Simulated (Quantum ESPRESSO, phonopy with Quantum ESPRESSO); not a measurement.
# GdP (Fm-3m): linear response and finite displacements, part 2 of 3

Aim: phonons of GdP (Fm-3m) by perturbation theory and by displaced supercells.

Quantum ESPRESSO 7.5; DFT PBEsol, scalar-relativistic, plane waves, PseudoDojo norm-conserving, 4f in core pseudopotentials.

So far. Step 2 (A first look): No gap opens on this mesh, so smearing is kept; the start stands at -4.1 GPa. Step 4 (Ground state): The cell stands at -0.086 GPa, close enough for phonons. The relaxed cell has a = 5.646 Å (conventional setting).

## (5) Phonons on a q mesh

Linear response treats each wavevector in the unit cell, with no supercell; the 2×2×2 mesh fixes the range of the force constants to be had.

The input, ph.in:

```
phonons
&INPUTPH
  prefix       = 'x'
  outdir       = './tmp'
  fildyn       = 'x.dyn'
  tr2_ph       = 1.0d-18
  alpha_mix(1) = 0.4
  nmix_ph      = 8
  ldisp        = .true.
  nq1          = 2
  nq2          = 2
  nq3          = 2
/
```

Launch:

```
$ OMP_NUM_THREADS=1 mpirun -n 4 ph.x -nk 4 -in ph.in > ph.out
```

The log of the run:

```text
[banners, grids, parts of the stress and lines that vanish by symmetry left out]
[banner, memory and clock lines left out]
Program PHONON v.7.5

     ./tmp/x.save/

     IMPORTANT: XC functional enforced from input :
     Exchange-correlation= PBESOL
                           (   1   4  10   8   0   0   0)
     Any further DFT definition will be discarded
     Please, verify this is what you really want

     G-vector sticks info

     Reading collected, re-writing distributed wavefunctions in ./tmp/

     Dynamical matrices for ( 2, 2, 2)  uniform grid of q-points
     (   3 q-points):
       N         xq(1)         xq(2)         xq(3)
       1   0.000000000   0.000000000   0.000000000
       2   0.353553391  -0.353553391   0.353553391
       3   0.000000000  -0.707106781   0.000000000

     Number and degeneracy of irreps per q-point
       N         xq(1)         xq(2)         xq(3)   N irreps
       1   0.000000000   0.000000000   0.000000000       2
        3   3
       2   0.353553391  -0.353553391   0.353553391       4
        1   2   1   2
       3   0.000000000  -0.707106781   0.000000000       4
        1   1   2   2

     Calculation of q =    0.0000000   0.0000000   0.0000000

     phonons

     bravais-lattice index     =            0
     lattice parameter (alat)  =       7.5446  a.u.
     unit-cell volume          =     303.6695 (a.u.)^3
     number of atoms/cell      =            2
     number of atomic types    =            2
     kinetic-energy cut-off    =      44.0000  Ry
     charge density cut-off    =     176.0000  Ry
     convergence threshold     =      1.0E-18
     beta                      =       0.4000
     number of iterations used =            8
     Exchange-correlation= PBESOL
                           (   1   4  10   8   0   0   0)

     celldm(1)=    7.54464  celldm(2)=    0.00000  celldm(3)=    0.00000
     celldm(4)=    0.00000  celldm(5)=    0.00000  celldm(6)=    0.00000

     crystal axes: (cart. coord. in units of alat)
               a(1) = ( -0.7071  0.0000  0.7071 )
               a(2) = (  0.0000  0.7071  0.7071 )
               a(3) = ( -0.7071  0.7071  0.0000 )

     reciprocal axes: (cart. coord. in units 2 pi/alat)
               b(1) = ( -0.7071 -0.7071  0.7071 )
               b(2) = (  0.7071  0.7071  0.7071 )
               b(3) = ( -0.7071  0.7071 -0.7071 )

     Atoms inside the unit cell:

     Cartesian axes

     site n.  atom      mass           positions (alat units)
        1  Gd    157.2500   tau(    1) = (    0.00000    0.00000    0.00000  )
        2  P      30.9738   tau(    2) = (   -0.70711    0.70711    0.70711  )

     Computing dynamical matrix for
                    q = (   0.0000000   0.0000000   0.0000000 )

     49 Sym.Ops. (with q -> -q+G )

     G cutoff =  253.7642  (  12039 G-vectors)     FFT grid: ( 32, 32, 32)

     number of k points=    47  Marzari-Vanderbilt smearing, width (Ry)=  0.0200

     PseudoPot. # 1 for Gd read from file:
     ./pseudo/Gd.upf
     Pseudo is Norm-conserving + core correction, Zval = 11.0
     Using radial grid of 1776 points,  7 beta functions with:
                l(1) =   0
                l(2) =   0
                l(3) =   1
                l(4) =   1
                l(5) =   2
                l(6) =   2
                l(7) =   3

     PseudoPot. # 2 for P  read from file:
     ./pseudo/P.upf
     Pseudo is Norm-conserving + core correction, Zval =  5.0
     Using radial grid of 1298 points,  6 beta functions with:
                l(1) =   0
                l(2) =   0
                l(3) =   1
                l(4) =   1
                l(5) =   2
                l(6) =   2

     Mode symmetry, O_h (m-3m)  point group:

     Atomic displacements:
     There are    2 irreducible representations

     Representation     1      3 modes -  To be done

     Representation     2      3 modes -  To be done

     Alpha used in Ewald sum =   1.7000

     Representation #   1 modes #   1   2   3

     Self-consistent Calculation
      thresh= 1.000E-02 alpha_mix =  0.400 |ddv_scf|^2 =  1.866E-07
      thresh= 4.319E-05 alpha_mix =  0.400 |ddv_scf|^2 =  9.255E-09
      thresh= 9.620E-06 alpha_mix =  0.400 |ddv_scf|^2 =  5.629E-10
      thresh= 2.373E-06 alpha_mix =  0.400 |ddv_scf|^2 =  1.611E-11
      thresh= 4.014E-07 alpha_mix =  0.400 |ddv_scf|^2 =  1.574E-13
      thresh= 3.968E-08 alpha_mix =  0.400 |ddv_scf|^2 =  3.454E-14
      thresh= 1.859E-08 alpha_mix =  0.400 |ddv_scf|^2 =  8.852E-17
      thresh= 9.408E-10 alpha_mix =  0.400 |ddv_scf|^2 =  1.576E-18
      thresh= 1.255E-10 alpha_mix =  0.400 |ddv_scf|^2 =  7.423E-20

     End of self-consistent calculation

     Convergence has been achieved

     Representation #   2 modes #   4   5   6

     Self-consistent Calculation
      thresh= 1.000E-02 alpha_mix =  0.400 |ddv_scf|^2 =  1.291E-06
      thresh= 1.136E-04 alpha_mix =  0.400 |ddv_scf|^2 =  8.076E-08
      thresh= 2.842E-05 alpha_mix =  0.400 |ddv_scf|^2 =  2.918E-09
      thresh= 5.401E-06 alpha_mix =  0.400 |ddv_scf|^2 =  1.321E-10
      thresh= 1.149E-06 alpha_mix =  0.400 |ddv_scf|^2 =  1.896E-12
[...]
End of self-consistent calculation

     Convergence has been achieved

     Number of q in the star =    1
     List of q in the star:
          1   0.000000000   0.000000000   0.000000000

     Diagonalizing the dynamical matrix

     q = (    0.000000000   0.000000000   0.000000000 )

 **************************************************************************
     freq (    1) =      -0.168173 [THz] =      -5.609645 [cm-1]
     freq (    2) =      -0.168173 [THz] =      -5.609645 [cm-1]
     freq (    3) =      -0.168173 [THz] =      -5.609645 [cm-1]
     freq (    4) =       6.997670 [THz] =     233.417162 [cm-1]
     freq (    5) =       6.997670 [THz] =     233.417162 [cm-1]
     freq (    6) =       6.997670 [THz] =     233.417162 [cm-1]
 **************************************************************************

     Mode symmetry, O_h (m-3m)  point group:

     freq (   1-   3) =         -5.6  [cm-1]   --> T_1u G_15  G_4- I
     freq (   4-   6) =        233.4  [cm-1]   --> T_1u G_15  G_4- I

     Calculation of q =    0.3535534  -0.3535534   0.3535534
     [... set-up and bands at k+q left out ...]

     Mode symmetry, D_3d (-3m)  point group:

     Atomic displacements:
     There are    4 irreducible representations

     Representation     1      1 modes -  To be done

     Representation     2      2 modes -  To be done

     Representation     3      1 modes -  To be done

     Representation     4      2 modes -  To be done

     Message from routine init_vloc:
     Interpolation table for Vloc re-allocated

     Alpha used in Ewald sum =   1.7000

     Representation #   1 mode #   1

     Self-consistent Calculation

[...]
End of self-consistent calculation

     Convergence has been achieved

     Representation #   2 modes #   2   3

     Self-consistent Calculation

[...]
End of self-consistent calculation

     Convergence has been achieved

     Representation #   3 mode #   4

     Self-consistent Calculation

[...]
End of self-consistent calculation

     Convergence has been achieved

     Representation #   4 modes #   5   6

     Self-consistent Calculation

[...]
End of self-consistent calculation

     Convergence has been achieved

     Number of q in the star =    4
     List of q in the star:
          1   0.353553391  -0.353553391   0.353553391
          2   0.353553391   0.353553391  -0.353553391
          3  -0.353553391  -0.353553391  -0.353553391
          4   0.353553391  -0.353553391  -0.353553391

     Diagonalizing the dynamical matrix

     q = (    0.353553391  -0.353553391   0.353553391 )

 **************************************************************************
     freq (    1) =       3.216079 [THz] =     107.276834 [cm-1]
     freq (    2) =       3.216079 [THz] =     107.276834 [cm-1]
     freq (    3) =       4.963613 [THz] =     165.568305 [cm-1]
     freq (    4) =       7.714562 [THz] =     257.330094 [cm-1]
     freq (    5) =       7.714562 [THz] =     257.330094 [cm-1]
     freq (    6) =       9.241883 [THz] =     308.276029 [cm-1]
 **************************************************************************

     Mode symmetry, D_3d (-3m)  point group:

     freq (   1-   2) =        107.3  [cm-1]   --> E_u  L_3'
     freq (   3-   3) =        165.6  [cm-1]   --> A_2u L_2'
     freq (   4-   5) =        257.3  [cm-1]   --> E_g  L_3
     freq (   6-   6) =        308.3  [cm-1]   --> A_1g L_1

     Calculation of q =    0.0000000  -0.7071068   0.0000000
     [... set-up and bands at k+q left out ...]

     Mode symmetry, D_4h(4/mmm) point group:

     Atomic displacements:
     There are    4 irreducible representations

     Representation     1      1 modes -  To be done

     Representation     2      1 modes -  To be done

     Representation     3      2 modes -  To be done

     Representation     4      2 modes -  To be done

     Alpha used in Ewald sum =   1.7000

     Representation #   1 mode #   1

     Self-consistent Calculation

[...]
End of self-consistent calculation

     Convergence has been achieved

     Representation #   2 mode #   2

     Self-consistent Calculation

[...]
End of self-consistent calculation

     Convergence has been achieved

     Representation #   3 modes #   3   4

     Self-consistent Calculation

[...]
End of self-consistent calculation

     Convergence has been achieved

     Representation #   4 modes #   5   6

     Self-consistent Calculation

[...]
thresh= 1.115E-05 alpha_mix =  0.400 |ddv_scf|^2 =  4.201E-10

      thresh= 2.050E-06 alpha_mix =  0.400 |ddv_scf|^2 =  5.903E-12

      thresh= 2.430E-07 alpha_mix =  0.400 |ddv_scf|^2 =  3.105E-13

      thresh= 5.572E-08 alpha_mix =  0.400 |ddv_scf|^2 =  1.357E-14

      thresh= 1.165E-08 alpha_mix =  0.400 |ddv_scf|^2 =  8.057E-17

      thresh= 8.976E-10 alpha_mix =  0.400 |ddv_scf|^2 =  1.245E-17

      thresh= 3.528E-10 alpha_mix =  0.400 |ddv_scf|^2 =  5.170E-20

     End of self-consistent calculation

     Convergence has been achieved

     Number of q in the star =    3
     List of q in the star:
          1   0.000000000  -0.707106781   0.000000000
          2  -0.707106781   0.000000000   0.000000000
          3   0.000000000   0.000000000   0.707106781

     Diagonalizing the dynamical matrix

     q = (    0.000000000  -0.707106781   0.000000000 )

 **************************************************************************
     freq (    1) =       2.800813 [THz] =      93.425060 [cm-1]
     freq (    2) =       2.800813 [THz] =      93.425060 [cm-1]
     freq (    3) =       3.584184 [THz] =     119.555497 [cm-1]
     freq (    4) =       7.170091 [THz] =     239.168500 [cm-1]
     freq (    5) =       7.170091 [THz] =     239.168500 [cm-1]
     freq (    6) =       8.259415 [THz] =     275.504418 [cm-1]
 **************************************************************************

     Mode symmetry, D_4h(4/mmm) point group:

     freq (   1-   2) =         93.4  [cm-1]   --> E_u  X_5' M_5'
     freq (   3-   3) =        119.6  [cm-1]   --> A_2u X_4' M_4'
     freq (   4-   5) =        239.2  [cm-1]   --> E_u  X_5' M_5'
     freq (   6-   6) =        275.5  [cm-1]   --> A_2u X_4' M_4'


[key lines of the parts left out:]
the Fermi energy is     9.9887 ev
```

Elapsed: 4 min, on 4 MPI ranks of Arm Neoverse V1, shared host.

Read from the output:

| Property | Result |
| --- | --- |
| largest acoustic frequency at the zone centre before the sum rule | -5.61 cm⁻¹ |
| highest optical zone-centre mode (no LO-TO term) | 233.4 cm⁻¹ |
| lowest optical zone-centre mode | 233.4 cm⁻¹ |
| lowest mode on the q mesh (acoustic ones at the zone centre apart) | 93.43 cm⁻¹ |

Frequencies (cm⁻¹) at each irreducible wavevector; negative means imaginary. Frequencies by wavevector:

```csv
q (fractions),star,mode 1,mode 2,mode 3,mode 4,mode 5,mode 6
0 0 0,1,-5.61,-5.61,-5.61,233.4,233.4,233.4
0 0 -0.5,4,107.3,107.3,165.6,257.3,257.3,308.3
0 -0.5 -0.5,3,93.43,93.43,119.6,239.2,239.2,275.5
```

Optical modes; normalised displacements of the dynamical-matrix file. Modes at Γ, with each element's share of the kinetic energy:

```csv
mode,frequency (cm⁻¹),symmetry,Gd %,P %
1,233.4,T1u,16,84
2,233.4,T1u,16,84
3,233.4,T1u,16,84
```

Displacements in mode 3 (233.4 cm⁻¹), the largest set to 1:
```
Gd1  0.01 -0.20 -0.13
P2  -0.04  1.00  0.65
```

The acoustic modes at Γ come out as far as 5.6 cm⁻¹ from zero, where they should vanish, a small numerical error.

## (6) Fourier transform to real space

The dynamical matrices of the mesh are Fourier-transformed to force constants in real space.

The input, q2r.in:

```
&INPUT
  fildyn = 'x.dyn'
  zasr   = 'simple'
  flfrc  = 'x.fc'
/
```

Launch:

```
$ q2r.x < q2r.in > q2r.out
```

The log of the run:

```text
[banners, grids, parts of the stress and lines that vanish by symmetry left out]
[banner, memory and clock lines left out]
Program Q2R v.7.5

  reading grid info from file x.dyn0

  reading force constants from file x.dyn1
  Dielectric Tensor not found
  nqs=            1
 q=   0.00000000  0.00000000  0.00000000
  reading force constants from file x.dyn2
  nqs=            4
 q=   0.35355339 -0.35355339  0.35355339
[...]
reading force constants from file x.dyn3
  nqs=            3
[...]
q=  -0.70710678  0.00000000  0.00000000
 q=   0.00000000  0.00000000  0.70710678

      q-space grid ok, #points =    8

      fft-check success (sum of imaginary terms < 10^-12)
```

Elapsed: 0.45 s, on 1 thread.

## (7) Interpolated phonon bands

From the force constants any wavevector is cheap; points of the mesh come back as solved, but for the sum rule and, in polar crystals, the LO-TO term at Γ; the rest is interpolation.

The input, matdyn.in:

```
&INPUT
  asr              = 'simple'
  flfrc            = 'x.fc'
  flfrq            = 'x.freq'
  flvec            = 'x.modes'
  q_in_band_form   = .true.
  q_in_cryst_coord = .true.
/
8
  0.0000000   0.0000000   0.0000000  12  ! GAMMA
 -0.0000000   0.5000000   0.5000000  12  ! X
 -0.0000000   0.6250000   0.3750000   1  ! U
 -0.3750000   0.3750000   0.0000000  12  ! K
  0.0000000   0.0000000   0.0000000  12  ! GAMMA
 -0.0000000   0.5000000   0.0000000  12  ! L
 -0.2500000   0.5000000   0.2500000  12  ! W
 -0.0000000   0.5000000   0.5000000   1  ! X
```

Launch:

```
$ matdyn.x -in matdyn.in > matdyn.out
```

The log of the run:

```text
[banner, memory and clock lines left out]
Program MATDYN v.7.5

 mass for atomic type   1 not given; uses mass from file x.fc
 mass for atomic type   2 not given; uses mass from file x.fc
     Message from routine matdyn:
     Z* not found in file x.fc, TO-LO splitting at q=0 will be absent!
     Message from routine matdyn:
     Z* not found in file x.fc, TO-LO splitting at q=0 will be absent!

Note: The following floating-point exceptions are signalling: IEEE_UNDERFLOW_FLAG
```

Elapsed: 0.46 s, on 1 thread.

Numbers from this step:

| Property | Result |
| --- | --- |
| lowest frequency on the path | 0 cm⁻¹ |
| mean frequency | 185.4 cm⁻¹ |
| Debye temperature (second moment) | 374 K |
| logarithmic mean frequency | 167.4 cm⁻¹ |

Matdyn.x, sum rule simple. The phonon branches at the labelled points (cm⁻¹):

```csv
point,branch 1,branch 2,branch 3,branch 4,branch 5,branch 6
Γ,0,0,0,234,234,234
halfway,81,81,119,248,248,257
X,94,94,120,239,239,276
halfway,96,104,120,241,246,276
U,100,120,124,243,262,278
jump to K,100,120,124,243,262,278
halfway,90,93,132,241,260,273
Γ,0,0,0,234,234,234
halfway,81,81,122,244,244,272
L,107,107,166,258,258,308
halfway,105,112,147,250,264,291
W,115,115,118,245,270,270
halfway,102,106,120,242,251,276
X,94,94,120,239,239,276
```

The phonon branches as a text plot (rows in cm⁻¹):

```
    302 |                                      ******
    289 |                                     *      **
    276 |         ***************           **         *** ******
    263 |      ***       *     ***         *     ************
    251 |    ******    ** *****  ***     ** *****  ************
    238 |*****     *******     *************                 ****
    225 |
    212 |
    199 |
    186 |
    173 |
    161 |                                      ******
    148 |                    **               *      **
    135 |                 ***  **            *         **
    122 |      **************    *          *            ********
    109 |     *         *    **            *    ***************
     96 |    *   **************** *           **              ***
     84 |      **                * *      * **
     71 |   * *                   *      * *
     58 |  * *                     **     *
     45 |   *                           **
     32 | **                        *** *
     19 | *                          **
      6 |*                             *
         Γ           X  U|K            Γ         L        W     X
```

Lowest modes at the softest wavevector of the mesh; phase exp(i q.(R + tau)). The modes at q = (0.500, 0.000, 0.500) (shares of kinetic energy by element, %):

```csv
mode,frequency (cm⁻¹),Gd %,P %
1,93.4,92,8
2,93.4,92,8
3,119.6,95,5
4,239.2,8,92
5,239.2,8,92
6,275.5,5,95
```

Displacements in mode 1 (93.4 cm⁻¹), the largest set to 1, in the home cell:
```
Gd1  0.00  0.00  1.00
P2   0.00  0.00 -0.65
```

Displacements in mode 3 (119.6 cm⁻¹), the largest set to 1, in the home cell:
```
Gd1 1.00 0.00 0.00
P2  0.50 0.00 0.00
```

Force constants by pair (phonopy on the run's constants); pairs near half the supercell's span include their periodic images. Pair force constants, by row:

```csv
atom,neighbour,distance (Å),third of the trace (eV/Å²),along the pair's line (eV/Å²)
Gd1,itself,0,8.549,–
Gd1,P,2.823,-0.7839,-1.894
Gd1,Gd,3.992,-0.365,-2.128
Gd1,P,4.89,-0.2422,-0.2422
Gd1,Gd,5.646,-1.171,-1.171
P2,itself,0,7.529,–
P2,Gd,2.823,-0.7839,-1.894
P2,P,3.992,-0.2058,-0.9378
P2,Gd,4.89,-0.2422,-0.2422
P2,P,5.646,-1.107,-1.107
```

Harmonic mean-square displacement, third of the trace. Mean-square displacements:

```csv
T (K),Gd1 U_eq (Å²),P2 U_eq (Å²)
0,0.001,0.00225
100,0.00165,0.00259
300,0.00431,0.00496
600,0.0085,0.00928
```

Mode patterns, pair constants, displacements and means over the zone were worked out by phonopy from the force constants of q2r.x.

All branches are real along the path.

## (8) Density of states

Sums over the zone need many more wavevectors than were solved, so the interpolation is sampled on a dense mesh.

The input, matdyn.in:

```
&INPUT
  asr    = 'simple'
  flfrc  = 'x.fc'
  dos    = .true.
  fldos  = 'x.dos'
  nk1    = 14
  nk2    = 14
  nk3    = 14
  deltaE = 1.0
/
```

Launch:

```
$ matdyn.x -in matdyn.in > matdyn.out
```

The log of the run:

```text
[banner, memory and clock lines left out]
Program MATDYN v.7.5

 mass for atomic type   1 not given; uses mass from file x.fc
 mass for atomic type   2 not given; uses mass from file x.fc
     Message from routine matdyn:
     Z* not found in file x.fc, TO-LO splitting at q=0 will be absent!

Note: The following floating-point exceptions are signalling: IEEE_UNDERFLOW_FLAG
```

Run time: 2.5 s. Hardware: 1 thread.

Read from the output:

```
share of modes beyond 3i cm⁻¹ on the dense interpolated mesh : 0
zero-point energy per atom                                   : 34.54 meV
heat capacity at 300 K                                       : 23.13 J/(mol atoms K)
vibrational entropy at 300 K                                 : 31.31 J/(mol atoms K)
```

The phonon density of states has structure finer than the step of the table below, so its rows give means over 10 cm⁻¹, whole bins alone (the curve runs from 0 to 308 cm⁻¹). Peaks (cm⁻¹: height): total 104.0: 0.132, 246.0: 0.173, 278.0: 0.0687; Gd 104.0: 0.129, 128.0: 0.0302; P 246.0: 0.167, 278.0: 0.0666.

Tetrahedra. Phonon density of states against wavenumber; means over each step; values in 1/cm⁻¹/cell:

```csv
wavenumber (cm⁻¹),total,Gd,P
10,3.0e-5,2.4e-5,4.0e-6
20,1.1e-4,1.0e-4,1.8e-5
30,5.8e-4,4.9e-4,8.9e-5
40,0.00118,0.00101,1.7e-4
50,0.00227,0.00197,3.0e-4
60,0.00377,0.00332,4.5e-4
70,0.00644,0.00577,6.7e-4
80,0.0114,0.0104,9.7e-4
90,0.0256,0.0240,0.00165
100,0.0803,0.0774,0.00293
110,0.0664,0.0645,0.00193
120,0.0239,0.0229,9.2e-4
130,0.0289,0.0281,8.2e-4
140,0.0276,0.0270,5.8e-4
150,0.0158,0.0155,2.7e-4
160,0.00590,0.00584,6.0e-5
170,6.7e-5,6.7e-5,0
180,0,0,0
190,0,0,0
200,0,0,0
210,0,0,0
220,0,0,0
230,3.9e-4,5.5e-5,3.3e-4
240,0.0370,0.00245,0.0345
250,0.0980,0.00406,0.0939
260,0.0539,0.00234,0.0516
270,0.0371,0.00136,0.0358
280,0.0478,0.00124,0.0466
290,0.0182,2.5e-4,0.0180
300,0.00821,5.5e-5,0.00815
```

Harmonic thermodynamic functions per atom, summed over the density of states scaled to three modes an atom; melting is ignored. Thermodynamic functions:

```csv
T (K),F_vib (meV/atom),S (J/mol-atom/K),C_V (J/mol-atom/K)
0,34.54,0,0
50,34.19,2.632,6.225
100,31.03,9.687,14.44
200,14.12,22.28,21.18
300,-13.89,31.31,23.13
400,-50,38.08,23.89
500,-92.36,43.46,24.26
600,-139.8,47.9,24.47
700,-191.4,51.68,24.59
800,-246.7,54.97,24.67
900,-305.2,57.88,24.73
1000,-366.6,60.49,24.77
```

At 300 K the heat capacity has reached 93 % of the Dulong-Petit value.

[end of part 2 of 3]

[Host names and launcher messages were left out of these logs when they were recorded.]

[Logs are printed without paths, hosts, clocks, repeated set-up lines and the standing remarks that a program may print on its own settings, such as how far it seeks lower states.]

[Hosts, paths, dates, database ids (printed as entryN), source tags and the programs' standing remarks are cut or masked in the printed files.]
